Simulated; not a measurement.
# Mo_Al (+1) in a 54-atom cell of AlN (F-43m)

One charge state (+1) of a substitutional impurity in AlN (F-43m), run in a cell of 54 host atoms with 1 Al taken out and 1 Mo put in.

Program: an electronic-structure code. Level of theory: plane-wave PAW DFT, r2SCAN; relaxation and single points of a defect supercell at fixed charge in a uniform background. Results are calculated unless marked as measured.

Most raw output is cut from this account.

### 1. Set-up

The cell holds 54 atoms: 26 Al, 27 N and 1 Mo. Cell: a = 9.269 Å, b = 9.269 Å, c = 9.269 Å, α = 60.0°, β = 60.0°, γ = 60.0°. It derives from AlN (space group F-43m). Nearest the centre at fractional (0.333, 0.667, 0.667): Mo35 at 0.00 Å, N34 at 1.89 Å, N30 at 1.89 Å, N18 at 1.89 Å, N36 at 1.89 Å, Al23 at 3.09 Å, Al31 at 3.09 Å, Al5 at 3.09 Å. The cell carries charge +1.

Coordinates:

```xyz
54
Lattice="0.0000 6.5542 6.5542 6.5542 0.0000 6.5542 6.5542 6.5542 0.0000" Properties=species:S:1:pos:R:3 pbc="T T T"
Al    0.0000    0.0000    0.0000
N     1.0924    1.0924    1.0924
Al    2.1847    2.1847    0.0000
N     3.2771    3.2771    1.0924
Al    4.3695    4.3695    0.0000
N     5.4618    5.4618    1.0924
Al    2.1847    0.0000    2.1847
N     3.2771    1.0924    3.2771
Al    4.3695    2.1847    2.1847
N     5.4618    3.2771    3.2771
Al    6.5542    4.3695    2.1847
N     7.6466    5.4618    3.2771
Al    4.3695    0.0000    4.3695
N     5.4618    1.0924    5.4618
Al    6.5542    2.1847    4.3695
N     7.6466    3.2771    5.4618
Al    8.7389    4.3695    4.3695
N     9.8313    5.4618    5.4618
Al    0.0000    2.1847    2.1847
N     1.0924    3.2771    3.2771
Al    2.1847    4.3695    2.1847
N     3.2771    5.4618    3.2771
Al    4.3695    6.5542    2.1847
N     5.4618    7.6466    3.2771
Al    2.1847    2.1847    4.3695
N     3.2771    3.2771    5.4618
Al    4.3695    4.3695    4.3695
N     5.4618    5.4618    5.4618
Al    6.5542    6.5542    4.3695
N     7.6466    7.6466    5.4618
Al    4.3695    2.1847    6.5542
N     5.4618    3.2771    7.6466
Al    6.5542    4.3695    6.5542
N     7.6466    5.4618    7.6466
Mo    8.7389    6.5542    6.5542
N     9.8313    7.6466    7.6466
Al    0.0000    4.3695    4.3695
N     1.0924    5.4618    5.4618
Al    2.1847    6.5542    4.3695
N     3.2771    7.6466    5.4618
Al    4.3695    8.7389    4.3695
N     5.4618    9.8313    5.4618
Al    2.1847    4.3695    6.5542
N     3.2771    5.4618    7.6466
Al    4.3695    6.5542    6.5542
N     5.4618    7.6466    7.6466
Al    6.5542    8.7389    6.5542
N     7.6466    9.8313    7.6466
Al    4.3695    4.3695    8.7389
N     5.4618    5.4618    9.8313
Al    6.5542    6.5542    8.7389
N     7.6466    7.6466    9.8313
Al    8.7389    8.7389    8.7389
N     9.8313    9.8313    9.8313
```

The host's dielectric constants go in as inputs: 4.64 for the electrons alone, 8.51 with the ions, computed on the host (DFPT, PBEsol, on the r2SCAN cell), and a cell off the functional's own equilibrium shifts the ionic part.

The cell's shortest repeat is 9.3 Å.

### 2. Geometry, r2SCAN

Each atom starts 0.05 Å or so off its site in a random direction: a symmetric start keeps its symmetry, and would miss off-centre moves and Jahn–Teller distortions. Forces are taken at one point at (¼, ¼, ¼). The cell holds 1 electron fewer than the neutral one, with a uniform background that keeps it neutral on the whole.

qp1.relax/input.yaml reads:

```yaml
crystal:
  lattice:
    - [0.0, 6.55418986, 6.55418986]
    - [6.55418986, 0.0, 6.55418986]
    - [6.55418986, 6.55418986, 0.0]
  atoms:
    - { symbol: Al, position: [0.0, 0.0, 0.0] }
    - { symbol: "N", position: [0.08333333, 0.08333333, 0.08333333] }
    - { symbol: Al, position: [0.0, 0.0, 0.33333333] }
    - { symbol: "N", position: [0.08333333, 0.08333333, 0.41666667] }
    - { symbol: Al, position: [0.0, 0.0, 0.66666667] }
    - { symbol: "N", position: [0.08333333, 0.08333333, 0.75] }
    - { symbol: Al, position: [0.0, 0.33333333, 0.0] }
    - { symbol: "N", position: [0.08333333, 0.41666667, 0.08333333] }
    - { symbol: Al, position: [0.0, 0.33333333, 0.33333333] }
    - { symbol: "N", position: [0.08333333, 0.41666667, 0.41666667] }
    - { symbol: Al, position: [0.0, 0.33333333, 0.66666667] }
    - { symbol: "N", position: [0.08333333, 0.41666667, 0.75] }
    - { symbol: Al, position: [0.0, 0.66666667, 0.0] }
    - { symbol: "N", position: [0.08333333, 0.75, 0.08333333] }
    - { symbol: Al, position: [0.0, 0.66666667, 0.33333333] }
    - { symbol: "N", position: [0.08333333, 0.75, 0.41666667] }
    - { symbol: Al, position: [0.0, 0.66666667, 0.66666667] }
    - { symbol: "N", position: [0.08333333, 0.75, 0.75] }
    - { symbol: Al, position: [0.33333333, 0.0, 0.0] }
    - { symbol: "N", position: [0.41666667, 0.08333333, 0.08333333] }
    - { symbol: Al, position: [0.33333333, 0.0, 0.33333333] }
    - { symbol: "N", position: [0.41666667, 0.08333333, 0.41666667] }
    - { symbol: Al, position: [0.33333333, 0.0, 0.66666667] }
    - { symbol: "N", position: [0.41666667, 0.08333333, 0.75] }
    - { symbol: Al, position: [0.33333333, 0.33333333, 0.0] }
    - { symbol: "N", position: [0.41666667, 0.41666667, 0.08333333] }
    - { symbol: Al, position: [0.33333333, 0.33333333, 0.33333333] }
    - { symbol: "N", position: [0.41666667, 0.41666667, 0.41666667] }
    - { symbol: Al, position: [0.33333333, 0.33333333, 0.66666667] }
    - { symbol: "N", position: [0.41666667, 0.41666667, 0.75] }
    - { symbol: Al, position: [0.33333333, 0.66666667, 0.0] }
    - { symbol: "N", position: [0.41666667, 0.75, 0.08333333] }
    - { symbol: Al, position: [0.33333333, 0.66666667, 0.33333333] }
    - { symbol: "N", position: [0.41666667, 0.75, 0.41666667] }
    - { symbol: Mo, position: [0.33333333, 0.66666667, 0.66666667] }
    - { symbol: "N", position: [0.41666667, 0.75, 0.75] }
    - { symbol: Al, position: [0.66666667, 0.0, 0.0] }
    - { symbol: "N", position: [0.75, 0.08333333, 0.08333333] }
    - { symbol: Al, position: [0.66666667, 0.0, 0.33333333] }
    - { symbol: "N", position: [0.75, 0.08333333, 0.41666667] }
    - { symbol: Al, position: [0.66666667, 0.0, 0.66666667] }
    - { symbol: "N", position: [0.75, 0.08333333, 0.75] }
    - { symbol: Al, position: [0.66666667, 0.33333333, 0.0] }
    - { symbol: "N", position: [0.75, 0.41666667, 0.08333333] }
    - { symbol: Al, position: [0.66666667, 0.33333333, 0.33333333] }
    - { symbol: "N", position: [0.75, 0.41666667, 0.41666667] }
    - { symbol: Al, position: [0.66666667, 0.33333333, 0.66666667] }
    - { symbol: "N", position: [0.75, 0.41666667, 0.75] }
    - { symbol: Al, position: [0.66666667, 0.66666667, 0.0] }
    - { symbol: "N", position: [0.75, 0.75, 0.08333333] }
    - { symbol: Al, position: [0.66666667, 0.66666667, 0.33333333] }
    - { symbol: "N", position: [0.75, 0.75, 0.41666667] }
    - { symbol: Al, position: [0.66666667, 0.66666667, 0.66666667] }
    - { symbol: "N", position: [0.75, 0.75, 0.75] }
  host:
    repeats: [3, 3, 3]
    atoms:
      - { symbol: Al, position: [0.0, 0.0, 0.0] }
      - { symbol: "N", position: [0.25, 0.25, 0.25] }
total_charge: 1
basis:
  ecutwfc: 500
  xc_grid: 2
hamiltonian:
  xc: r2scan
  pseudopotentials: { kind: paw, paw: { folder: soft_1 } }
kpoints:
  mp_grid: { grid: [1, 1, 1], shift: [0.25, 0.25, 0.25] }
scf:
  occupations: { method: fixed }
  max_iter: 60
output:
  forces: true
  charged_corrections:
    epsilon: 4.64
    static_epsilon: 8.51
    defect_position: [0.333333, 0.666667, 0.666667]
relax:
  f_tol: 0.02
  max_steps: 80
  random_displacement: { amplitude: 0.05, seed: 8517 }
checkpoint:
  write: "../qp1.relax.run"
  compress: false
  write_wavefunctions: true
  write_every: 100000
```

On the command line:

```console
> dft run input.yaml --threads 4 --pin off --max-ram 7536MiB --backend cpu --events-out ev --progress --plain --runs-dir out
```

The job ended after 37 s (4 threads of Arm Neoverse V1, shared host; peak memory 1.1 GiB).

Residual by cycle:

cycle, log10 residual and a bar from the least value:
```
        1        2.1 ##############################
        6       -0.2 #####
       12       -0.3 ####
       17       -0.3 ####
       22       -0.3 ####
       28       -0.3 #####
       33       -0.3 ####
       39       -0.1 ######
       44       -0.4 ####
       49       -0.7 
       55       -0.7 
       60       -0.3 ####
```

The run stopped without converging, so none of its numbers is a property of the system.

After 60 cycles the residual stands at 0.45, against 0.48 at cycle 31 and a least value of 0.095. The cap of 60 cycles in the input ended the loop.

The program's message: “Error: did not converge after 60 iterations: dr2 = 4.48e-1 (threshold 1.00e-5), under the density mixer `msr1`, which `scf.mixing.algorithm: auto` chose by the deck's other keys (type `scf.mixing.algo …”

### 3. Geometry

Run again with a Fermi–Dirac width of 0.01 eV in place of fixed occupations.

qp1.relax_smeared/input.yaml, as its differences from qp1.relax/input.yaml of step 2:

```diff
@@ -75,3 +75,3 @@
 scf:
-  occupations: { method: fixed }
+  occupations: { method: fermi_dirac, width: 0.01 }
   max_iter: 60
@@ -88,3 +88,3 @@
 checkpoint:
-  write: "../qp1.relax.run"
+  write: "../qp1.relax_smeared.run"
   compress: false
```

The job ended after 1.8 min (4 threads; peak memory 1.2 GiB; 7 min of CPU time).

The steps of the relaxation:

```
step  energy less that of the first step (eV)  largest force component (eV/Å)
   1                                   0.0000                          2.5504
   2                                  -1.4111                          1.0087
   3                                  -1.7801                          0.1115
   4                                  -1.7663                          0.1908
   5                                  -1.7837                          0.0509
   6                                  -1.7842                          0.0509
   7                                  -1.7847                          0.0081
   8                                  -1.7847                          0.0081
```

Relaxation step 4 was tried and not accepted.

The atoms that moved most (Å, from the sites as typed, ahead of the random displacement, the mean shift of all atoms taken out):

```
atom      dx      dy      dz  length
 N30  -0.046   0.053  -0.046   0.084
 N34  -0.046  -0.046   0.053   0.084
 N18   0.052  -0.046  -0.046   0.084
 N36   0.036   0.036   0.036   0.062
Al33  -0.035  -0.035  -0.013   0.051
Al17  -0.013  -0.035  -0.035   0.051
Al29  -0.035  -0.013  -0.035   0.051
Al25   0.016   0.032  -0.031   0.047
```

The largest force component ends at 0.0081 eV/Å, within the tolerance of 0.02 eV/Å. The energy fell by 1.78 eV, counted from the randomly displaced start.

Neighbours of Mo35 at the end:

```
atom  distance (Å)
 N34         1.967
 N30         1.967
 N18         1.967
 N36         1.982
Al29         3.116
Al33         3.117
Al17         3.117
Al51         3.134
Al47         3.134
Al21         3.134
Al25         3.134
 Al5         3.134
Al13         3.134
Al53         3.145
Al31         3.145
Al23         3.145
```

### 4. Single point

The relaxed structure is kept and the sampling changed to a 2×2×2 shifted mesh. This run also reports how far each state near the gap is spread.

The sampling is now a 2×2×2 shifted mesh.

qp1.point/input.yaml reads:

```yaml
crystal:
  checkpoint: "../qp1.relax_smeared.run"
  host: checkpoint
total_charge: 1
basis:
  ecutwfc: 500
  xc_grid: 2
hamiltonian:
  xc: r2scan
  pseudopotentials: { kind: paw, paw: { folder: soft_1 } }
kpoints:
  mp_grid: { grid: [2, 2, 2], shift: [0.5, 0.5, 0.5] }
scf:
  occupations: { method: fermi_dirac, width: 0.01 }
  max_iter: 60
output:
  forces: true
  eigenvalues: true
  charged_corrections:
    epsilon: 4.64
    static_epsilon: 8.51
    defect_position: [0.333333, 0.666667, 0.666667]
  eigenstates: { localisation: true }
  populations: true
  band_densities: [{ bands: [v1, v1] }, { bands: [c1, c1] }]
  write_density: true
  write_potential: true
  volumetric_format: npy
  elf: true
checkpoint:
  read: "../qp1.relax_smeared.run"
  write: "../qp1.point.run"
  compress: false
  write_wavefunctions: false
  write_every: 100000
```

Run time: 47 s. Hardware: 4 threads; peak memory 2.6 GiB.

Under r2SCAN at a 2×2×2 shifted mesh the largest force component on this structure is 0.11 eV/Å, so it isn't at rest in these settings.

States next to the filling edge at the first k-point, on the run's own zero (eigenstates.tsv). The participation number counts the atoms that a state is spread over, of 54; bands count from 0.

```
spin  band  energy (eV)  occupation  participation  largest share on  share
both   108        6.758        2.00           31.3               N38   0.05
both   109        6.758        2.00           31.3               N38   0.05
both   110        6.990        2.00           26.2               N44   0.07
both   111        6.990        2.00           26.2               N40   0.07
both   112       10.156        2.00            2.6              Mo35   0.61
both   113       10.156        2.00            2.6              Mo35   0.61
both   114       11.207        0.00            6.6              Mo35   0.36
both   115       11.375        0.00            6.6              Mo35   0.36
both   116       11.375        0.00            6.6              Mo35   0.36
both   117       12.309        0.00           47.9              Mo35   0.05
both   118       12.408        0.00           46.7              Al37   0.04
```

Valence electrons by atom (Löwdin), nearest atoms first, with the excess over far atoms of the same element, which can also hold differences between inequivalent host sites (the log counts sites from 0):

```
atom  distance from the centre (Å)  electrons  excess
Mo35                          0.03     12.912       -
 N36                          1.96      5.873  -0.168
 N30                          1.97      5.866  -0.175
 N18                          1.97      5.867  -0.174
 N34                          1.98      5.867  -0.175
Al31                          3.12      1.891   0.014
Al25                          3.12      1.893   0.016
Al53                          3.12      1.891   0.014
```

Valence density in the ac plane at fractional y = 0.667, through the centre, with atoms of Al and Mo within 0.45 Å of it. It is the smooth field of the valence electrons, not physical close to the nuclei.

Ten steps, logarithmic in the rise over the least value, from '0' (0.1 e/Å³) to '9' (6.8 e/Å³), each cell a mean:
```
00122221000222221001222210
22211111222211111222211112
34321001234321001334321012
45543111245542111345432112
35654333345654212346653212
34565467655665421245654322
23455579986555421134554320
01333479998543320012343310
00122258999632221001222210
22211125788631111222211111
34331002456531001334321012
35543111245542111345532112
35664321245554212345653212
34665431235665321245664321
13455431124555421134554320
01334331002344320012343320
00122221001222221001222210
22211111122211111222211111
34331001234321001334321012
35543111245542111345532112
35664321245654212345653212
34665431235665421245664321
13455431024555420134554320
01333331002333320012343320
```
Columns run along a (9.3 Å), rows up along c (9.3 Å). Atoms in or near the plane, at fractional coordinates: Al at (0.00, 0.00), Al at (0.00, 0.33), Al at (0.00, 0.66), Al at (0.33, 0.00), Al at (0.33, 0.33), Mo at (0.33, 0.66), Al at (0.67, 0.00), Al at (0.67, 0.33), Al at (0.67, 0.66).

Electrostatic potential energy in the ac plane at fractional y = 0.667, through the centre, with atoms of Al and Mo within 0.45 Å of it. With pseudopotentials it is smooth inside the atoms' cores, unlike the true potential.

Values in eV, 13 rows by 16 columns, each cell a mean:
```
  3  -5   6   9   0   3  -2   2   9   3   1   3  -3   8   7  -2
  3   3   8   9   8   5   2   6  10   9   6   2   4   9  10   8
  6   0   5   3  -4   2   3   0   7   4   4   5  -2   7   5   3
  0   2   5  -6 -20 -19  -8   3   5  -4   3  -1   2   5  -3   2
 11  -4   7   3 -17 -20 -20  -3   8   0   6   8  -2   8   2   3
 -2  -2   7   9   3 -10 -14  -2   8   8   2  -2  -1   8   9   4
  8   2   7   9   7   7   4   5   8   7   8   6   2   8   7   7
 -1   1   1   2  -4  -2   2   0   5  -4  -3   0  -1   4  -1  -3
 12  -2   8   4   0  14  -1   5   8  -2  10   7   0   8   1   5
 -1  -5   6   9   2   0  -4   2   9   6  -1  -1  -4   7   8   0
  7   4   8   9   8   7   4   7  10   9   9   5   4   9   8   8
  2  -1   1   4  -3   0   2  -2   6  -1  -1   3  -3   4   0  -3
  6   0   7   3   1  10  -1   5   6  -3  10   2   3   7  -2   8
```
Columns run along a (9.3 Å; values clipped at the 3rd and 97th percentile), rows up along c (9.3 Å). Atoms in or near the plane, at fractional coordinates: Al at (0.00, 0.00), Al at (0.00, 0.33), Al at (0.00, 0.66), Al at (0.33, 0.00), Al at (0.33, 0.33), Mo at (0.33, 0.66), Al at (0.67, 0.00), Al at (0.67, 0.33), Al at (0.67, 0.66).

ELF in the ac plane at fractional y = 0.667, through the centre, with atoms of Al and Mo within 0.45 Å of it. It is the smooth field of the valence electrons, not physical close to the nuclei.

Ten even steps from '_' (0.02) to '@' (0.82), each cell a mean:
```
____..--++++--________..==++==::________::==++==..__
----::..........::----::..........::::::::........::
%%@@%%**::____..++%%@@%%++::____--##@@@@##==..__..==
%%@@@@%%++..__..==%%@@@@%%**::..--##@@@@@@%%==....++
%%@@@@@@##::....::++%%@@@@@@**::--##@@@@@@@@%%==..==
##@@@@@@%%--==**++--**%%@@@@@@==..==@@@@@@@@@@##::..
::##@@@@##--++%%%%**==++%%@@@@++____++@@@@@@@@%%::__
__..++##**::++##****##--==####==__....==%%%%%%##..__
____..----..::####**%%++::--==::________::==++==..__
::--::::..____--**####++..__......::::::::..........
%%@@%%**--..__..::------..____..--##%%%%##==..__..==
%%@@@@@@##--....--++****++==....--##@@@@@@%%++....++
%%@@@@@@@@##--..==##%%@@%%%%++..--##@@@@@@@@%%==..==
**@@@@@@@@@@++..::##@@@@@@@@%%--..++@@@@@@@@@@##::..
..##@@@@@@@@**____--%%@@@@@@@@++____++@@@@@@@@%%::__
....**%%%%%%**______--##%%%%%%++______==%%%%%%##::__
____..--++++--________::==++++--________--++++==..__
::::::::..........::::::..........::::::::..........
%%@@%%**--..__::**%%@@%%++::____--**%%%%##==..__..==
%%@@@@@@##--..::**@@@@@@%%**::..--##@@@@@@%%++....++
%%@@@@@@@@##--::**@@@@@@@@%%**..--##@@@@@@@@%%==..==
##@@@@@@@@@@++..--%%@@@@@@@@@@--..++@@@@@@@@@@##....
..##@@@@@@@@**____--%%@@@@@@@@==____++@@@@@@@@%%::__
....**%%%%%%**______::##%%%%%%==__..__==%%%%%%##::__
```
Columns run along a (9.3 Å), rows up along c (9.3 Å). Atoms in or near the plane, at fractional coordinates: Al at (0.00, 0.00), Al at (0.00, 0.33), Al at (0.00, 0.66), Al at (0.33, 0.00), Al at (0.33, 0.33), Mo at (0.33, 0.66), Al at (0.67, 0.00), Al at (0.67, 0.33), Al at (0.67, 0.66).

### 5. What came out

```
charge                                                                 : +1
total moment                                                           : none, the run has no spin polarisation
energy over the lowest state of this charge, uncorrected               : 1.01 eV
energy gained in the first finished relaxation of this state as set up : 1.78 eV, from the randomly displaced start
largest displacement from the ideal sites                              : 0.08 Å
neighbours of Mo35                                                     : N 1.97, N 1.97, N 1.97, N 1.98, Al 3.12, Al 3.12, Al 3.12, Al 3.13, Al 3.13, Al 3.13, Al 3.13, Al 3.13, Al 3.13, Al 3.14 Å
correction by place-levels, image charge and alignment (r2SCAN)        : 0.66 eV
move of Mo35 off its site                                              : 0.03 Å
states at the filling edge                                             : filled in part
```

At charge +1 the cell relaxes by 1.78 eV from its start (a figure that depends in part on that start) in its first finished relaxation; after the last one (r2SCAN) atoms stand up to 0.08 Å from the ideal sites. place-levels (r2SCAN) holds charge +1 at 2 μB (lowest) and 0 μB (1.00 eV over the lowest), and puts (+2/+1) at 1.35 eV and (+1/0) at 3.11 eV above the valence top, with a gap of 3.92 eV. Another run of this charge, with another spin or start, lies 1.01 eV lower under r2SCAN at a 2×2×2 shifted mesh, so this is not the ground state. The energy fell by 1.785 eV from the randomly displaced start; against the sites as typed, N30 ends farthest off, by 0.08 Å, once the mean shift is taken out. Under r2SCAN at a 2×2×2 shifted mesh, some levels at the filling edge are filled in part, under a smearing of 0.01 eV. Fixed occupations did not converge here, and a width of 0.01 eV did. Keep in mind: r2SCAN makes the gap too small and tends to spread out bound carriers; force components of up to 0.11 eV/Å remain in a run at the final settings.

[Logs are printed without paths, hosts, clocks, repeated set-up lines and the standing remarks that a program may print on its own settings, such as how far it seeks lower states.]

[Hosts, paths, dates, database ids (printed as entryN), source tags and the programs' standing remarks are cut or masked in the printed files.]

[A defect's name tells the site on which it was built; relaxed atoms can leave that site.]

[For some hosts the program warned that the k-mesh of the response run may be too coarse for force constants and the static dielectric constant; such warnings are not shown here.]
